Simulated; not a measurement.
**hypothetical MnIn4: which magnetic order is lowest**

Wanted: the moments of hypothetical MnIn4 and the energy of each order that was tried.

Main program and level: unnamed code; LDA; plane-wave spin-polarised DFT, collinear, default PAW files, relaxation of atoms and cell.

This is a report of a sequence of runs, with most program output left out.

In doubt: warnings of the run leave room for a lower electronic state (step 5), so energies may not be the lowest and differences between runs may mislead; couplings from runs with rigid moments are approximate, which bears on exchange couplings and what follows from them.

## (1) The structure

Symmetry: Im-3m, No. 229, cubic system. Conventional cell: a = 6.018 Å, b = 6.018 Å, c = 6.018 Å, α = 90.00°, β = 90.00°, γ = 90.00°. Nearest to Mn lie 8 In at 2.61 Å. Nearest to In lie 2 Mn at 2.61 Å. invented: MnGa4 (Im-3m) with In for Ga. Farther neighbours are not listed.

## (2) Coarse relaxation

Cell and atoms are relaxed together, until forces and stress fall under their thresholds.

input.yaml

```yaml
crystal:
  lattice:
    - [-3.00875, 3.00875, 3.00875]
    - [3.00875, -3.00875, 3.00875]
    - [3.00875, 3.00875, -3.00875]
  atoms:
    - { symbol: Mn, position: [0.0, 0.0, 0.0], spin: 3.5 }
    - { symbol: In, position: [0.0, 0.0, 0.5] }
    - { symbol: In, position: [0.0, 0.5, 0.0] }
    - { symbol: In, position: [0.5, 0.0, 0.0] }
    - { symbol: In, position: [0.5, 0.5, 0.5] }
magnetization:
  spin_polarized: true
kpoints:
  mp_grid: { grid: [8, 8, 8] }
hamiltonian:
  xc: lda
scf:
  occupations: { method: fermi_dirac, width: 0.1 }
  lower_state_search: "off"
relax:
  adjacent_minimum: "off"
  f_tol: 0.05
  max_steps: 40
  cell: { stress_tol: 0.5 }
```

On the command line:

```sh
$ dft run input.yaml --threads 2 --pin off --max-ram 5120MiB --backend cpu --events-out ev --progress --plain --runs-dir out
```

It took 22 s on 2 threads of Arm Neoverse V1, shared host; peak memory 0.48 GiB; 42 s of CPU time.

Little changed from the start: no atom moved by 0.005 Å and no cell edge by 0.1 %.

## (3) Relaxation

Against step 2, at the same geometry, the k-mesh and the force threshold change.

Changes to input.yaml since step 2:

```diff
@@ -14,3 +14,3 @@
 kpoints:
-  mp_grid: { grid: [8, 8, 8] }
+  mp_grid: { grid: [10, 10, 10] }
 hamiltonian:
@@ -22,4 +22,4 @@
   adjacent_minimum: "off"
-  f_tol: 0.05
-  max_steps: 40
-  cell: { stress_tol: 0.5 }
+  f_tol: 0.01
+  max_steps: 60
+  cell: {}
```

Run time: 71 s. Hardware: 2 threads; peak memory 0.56 GiB.

Step by step:

| step | energy less that of the first step (eV) | largest force component (eV/Å) | pressure (GPa) | volume (Å³) |
| --- | --- | --- | --- | --- |
| 1 | 0.0000 | 0.0000 | -0.26 | 108.95 |
| 2 | -0.0002 | 0.0000 | 0.19 | 108.38 |
| 3 | -0.0003 | 0.0000 | 0.00 | 108.61 |
| 4* | -0.0003 | 0.0000 | 0.00 | 108.61 |

Relaxation steps marked * repeat the geometry before them on a plane-wave basis chosen anew for their cell, so energy and pressure can jump there.

The run keeps the 48 symmetry operations that it works with, so distortions that break them were not tested.

| conventional cell, symmetrised | before | after | change |
| --- | --- | --- | --- |
| a (Å) | 6.018 | 6.011 | -0.1 % |
| b (Å) | 6.018 | 6.011 | -0.1 % |
| c (Å) | 6.018 | 6.011 | -0.1 % |
| volume (Å³/atom) | 21.79 | 21.72 | -0.3 % |

The cell shrank by 0.3 % in volume.

## (4) Start 1: ferro +

The first start has every moment pointing the same way.

input.yaml

```yaml
crystal:
  lattice:
    - [-3.00567712, 3.00567712, 3.00567712]
    - [3.00567712, -3.00567712, 3.00567712]
    - [3.00567712, 3.00567712, -3.00567712]
  atoms:
    - { symbol: Mn, position: [0.0, 0.0, 0.0], spin: 3.5 }
    - { symbol: In, position: [0.0, 0.0, 0.5] }
    - { symbol: In, position: [0.0, 0.5, 0.0] }
    - { symbol: In, position: [0.5, 0.0, 0.0] }
    - { symbol: In, position: [0.5, 0.5, 0.5] }
magnetization:
  spin_polarized: true
kpoints:
  mp_grid: { grid: [10, 10, 10] }
hamiltonian:
  xc: lda
scf:
  occupations: { method: fermi_dirac, width: 0.1 }
checkpoint:
  write: ground.run
  compress: false
  write_wavefunctions: false
  write_every: 100000
```

It took 21 s on 2 threads; peak memory 0.56 GiB.

Site moment by atom:

| atom | site moment (μB) |
| --- | --- |
| Mn1 | 0.784 |
| In2 | -0.015 |
| In3 | -0.015 |
| In4 | -0.015 |
| In5 | -0.015 |

The run ends ferromagnetic, with moments up to 0.784 μB.

## (5) Order 2, typed as antiferro q=(0,0,1/2) +−

Wavevectors q are in fractions of the reciprocal vectors of the first cell as typed.

Opposed moments come next; the k mesh has the same density, so that energies compare.

This order needs a doubled cell of 10 atoms.

input.yaml, the sections that differ from step 4:

```yaml
crystal:
  lattice:
    - [-3.00567712, 3.00567712, 3.00567712]
    - [3.00567712, -3.00567712, 3.00567712]
    - [6.01135424, 6.01135424, -6.01135424]
  atoms:
    - { symbol: Mn, position: [0.0, 0.0, 0.0], spin: 3.5 }
    - { symbol: Mn, position: [0.0, 0.0, 0.5], spin: -3.5 }
    - { symbol: In, position: [0.0, 0.0, 0.25] }
    - { symbol: In, position: [0.0, 0.0, 0.75] }
    - { symbol: In, position: [0.0, 0.5, 0.0] }
    - { symbol: In, position: [0.0, 0.5, 0.5] }
    - { symbol: In, position: [0.5, 0.0, 0.0] }
    - { symbol: In, position: [0.5, 0.0, 0.5] }
    - { symbol: In, position: [0.5, 0.5, 0.25] }
    - { symbol: In, position: [0.5, 0.5, 0.75] }
kpoints:
  mp_grid: { grid: [10, 10, 5] }
# magnetization, hamiltonian, scf, checkpoint: as in step 4
```

Elapsed: 4.5 min, on 2 threads; peak memory 2.3 GiB.

Site moment by atom:

| atom | site moment (μB) |
| --- | --- |
| Mn1 | 0.863 |
| Mn2 | -0.863 |
| In3 | 0.000 |
| In4 | 0.000 |
| In5 | -0.016 |
| In6 | 0.016 |
| In7 | -0.016 |
| In8 | 0.016 |
| In9 | 0.000 |
| In10 | 0.000 |

The run ends antiferromagnetic, with moments up to 0.863 μB, 2.26 meV an atom above the first run in free energy.

## (6) Run 3 (antiferro q=(1/2,1/2,1/2) +−)

A self-consistent run from these starting moments shows which magnetic state they lead to.

This order needs a doubled cell of 10 atoms.

This run holds the same structure in another cell (a 5.206 → 10.412 Å, b 5.206 → 6.011 Å, c 10.412 → 6.011 Å, α 109.5 → 90.0°, β 109.5 → 54.7°, γ 109.5 → 54.7°).

input.yaml, the sections that differ from step 5:

```yaml
crystal:
  lattice:
    - [-6.01135424, 6.01135424, 6.01135424]
    - [0.0, 0.0, 6.01135424]
    - [0.0, 6.01135424, 0.0]
  atoms:
    - { symbol: Mn, position: [0.0, 0.0, 0.0], spin: 3.5 }
    - { symbol: Mn, position: [0.5, 0.0, 0.0], spin: -3.5 }
    - { symbol: In, position: [0.75, 0.0, 0.5] }
    - { symbol: In, position: [0.25, 0.0, 0.5] }
    - { symbol: In, position: [0.75, 0.5, 0.0] }
    - { symbol: In, position: [0.25, 0.5, 0.0] }
    - { symbol: In, position: [0.25, 0.0, 0.0] }
    - { symbol: In, position: [0.75, 0.0, 0.0] }
    - { symbol: In, position: [0.75, 0.5, 0.5] }
    - { symbol: In, position: [0.25, 0.5, 0.5] }
kpoints:
  mp_grid: { grid: [5, 10, 10] }
# magnetization, hamiltonian, scf, checkpoint: as in step 5
```

Wall time 49 s (2 threads); peak memory 0.96 GiB; 98 s of CPU time.

Site moment by atom:

| atom | site moment (μB) |
| --- | --- |
| Mn1 | 1.53 |
| Mn2 | -1.53 |
| In3 | 0.00 |
| In4 | 0.00 |
| In5 | 0.00 |
| In6 | 0.00 |
| In7 | 0.00 |
| In8 | 0.00 |
| In9 | 0.00 |
| In10 | 0.00 |

The run ends antiferromagnetic, with moments up to 1.53 μB, 12.3 meV an atom below the first run in free energy.

## (7) The states side by side

Lowest of the starts tried; no proof of the ground state. Ranking, by row:

| typed order | final state | order kept | energy over the lowest (meV an atom) | energy (meV a magnetic atom) | largest moment (μB) | net moment (μB a cell) | atoms |
| --- | --- | --- | --- | --- | --- | --- | --- |
| antiferro q=(1/2,1/2,1/2) +- | antiferromagnetic | yes | 0 | 0 | 1.531 | 0 | 10 |
| ferro + | ferromagnetic | yes | 12.28 | 61.41 | 0.784 | 0.68 | 5 |
| antiferro q=(0,0,1/2) +- | antiferromagnetic | yes | 14.54 | 72.68 | 0.863 | 0 | 10 |

## (8) Check by the couplings

Couplings from a run on the lowest state (rigid moments), for some of the shells:

| pair | distance (Å) | mean J (meV) | range within the shell (meV) |
| --- | --- | --- | --- |
| Mn–Mn | 5.21 | -5.77 | 0 |
| Mn–Mn | 6.01 | 5.44 | 0 |
| Mn–Mn | 8.50 | -0.594 | 0 |

With E = −Σ J e·e over ordered pairs, summed pair by pair out to 9.97 Å, the orders cost (meV a magnetic atom):

| typed order | self-consistent | from the couplings |
| --- | --- | --- |
| antiferro q=(1/2,1/2,1/2) +- | 0.0 | 0.0 |
| ferro + | 61.4 | 102.2 |
| antiferro q=(0,0,1/2) +- | 72.7 | 85.1 |

## (9) Results

| Quantity | Value |
| --- | --- |
| lowest state found | antiferromagnetic (typed antiferro q=(1/2,1/2,1/2) +−) |
| largest site moment in that state | 1.53 μB |
| net moment a cell in that state | 0 μB |
| next state | ferromagnetic, 61.4 meV a magnetic atom higher |

**Reading.** Of the runs that finished, the antiferromagnetic state from the start «antiferro q=(1/2,1/2,1/2) +−» lies lowest, with moments up to 1.53 μB, 61 meV a magnetic atom below the next, a ferromagnetic state. The couplings rank the orders otherwise than the self-consistent runs; why was not tested. These are free energies at a smearing of 0.1 eV. Over both relaxations the volume changed by -0.3 %. The shortest Mn–Mn distance went from 5.21 to 5.21 Å.

To bear in mind: Only free energies at a smearing of 0.1 eV are compared; with states at the Fermi level the differences shift at zero width. Only the starts of this study were tried, which is no proof of the ground state: further patterns and wavevectors are not in the ranking. The compound is invented; its stability against other structures was not tested.

[Logs and program files are shortened in this print: banners, set-up blocks, solver, clock and traceback lines can be left out without a mark of their own.]

[Logs are printed without paths, hosts, clocks, repeated set-up lines and the standing remarks that a program may print on its own settings, such as how far it seeks lower states.]

[Hosts, paths, dates, database ids (printed as entryN), source tags and the programs' standing remarks are cut or masked in the printed files.]

[Where a cell is said to come from a database of computed structures, the database is the Materials Project.]
